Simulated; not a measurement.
Computed results, one entry a study.

```
! title: Lattice dynamics of NbRu (Pm-3m)
! method: DFT PBEsol, scalar-relativistic, plane waves, PAW; PAW set soft_1
! program: unnamed code
! settings of one run: cutoff 420 eV, 16×16×16 k-mesh, 4×4×4 q-mesh, Methfessel-Paxton occupations, smearing width 0.2 eV, PAW set soft 1
! cost: 5 runs, 6.4 min in all on 4 threads of AMD EPYC 9R14 (Zen 4), shared host (the runs of this entry)
! notes: The program’s warnings: eigensolver not converged and vibrations at or below zero. With no gap, or one that is small against the smearing, the frequencies hang on the k mesh and the smearing, most of all near Kohn anomalies. The phonon runs are without spin polarisation, although the cell has an odd electron count. The PAW files were made for PBE and serve the other functionals too. A phonon run warned that its eigensolver left some bands unconverged in a pass. These are harmonic frequencies at zero temperature: anharmonic shifts, linewidths and thermal expansion are left out.
! space group after relaxation (within 0.01 Å): Pm-3m
! volume per atom: 15.5 Å³
! electronic character: no gap on this mesh
! highest optical mode at the zone centre (no LO-TO term): 129 cm⁻¹
! lowest optical zone-centre mode: 129 cm⁻¹
! lowest mode on the q mesh (acoustic modes at Γ apart): -165 cm⁻¹
! highest frequency on the path or at a solved wavevector: 217 cm⁻¹
! imaginary modes on the 4×4×4 q mesh: yes
CELL_PARAMETERS angstrom
3.13918 0.00000 0.00000
0.00000 3.13918 0.00000
0.00000 0.00000 3.13918
ATOMIC_POSITIONS crystal
Nb 0.00000 0.00000 0.00000
Ru 0.50000 0.50000 0.50000
```

[Logs are printed without paths, hosts, clocks, repeated set-up lines and the standing remarks that a program may print on its own settings, such as how far it seeks lower states.]

[Hosts, paths, dates, database ids (printed as entryN), source tags and the programs' standing remarks are cut or masked in the printed files.]
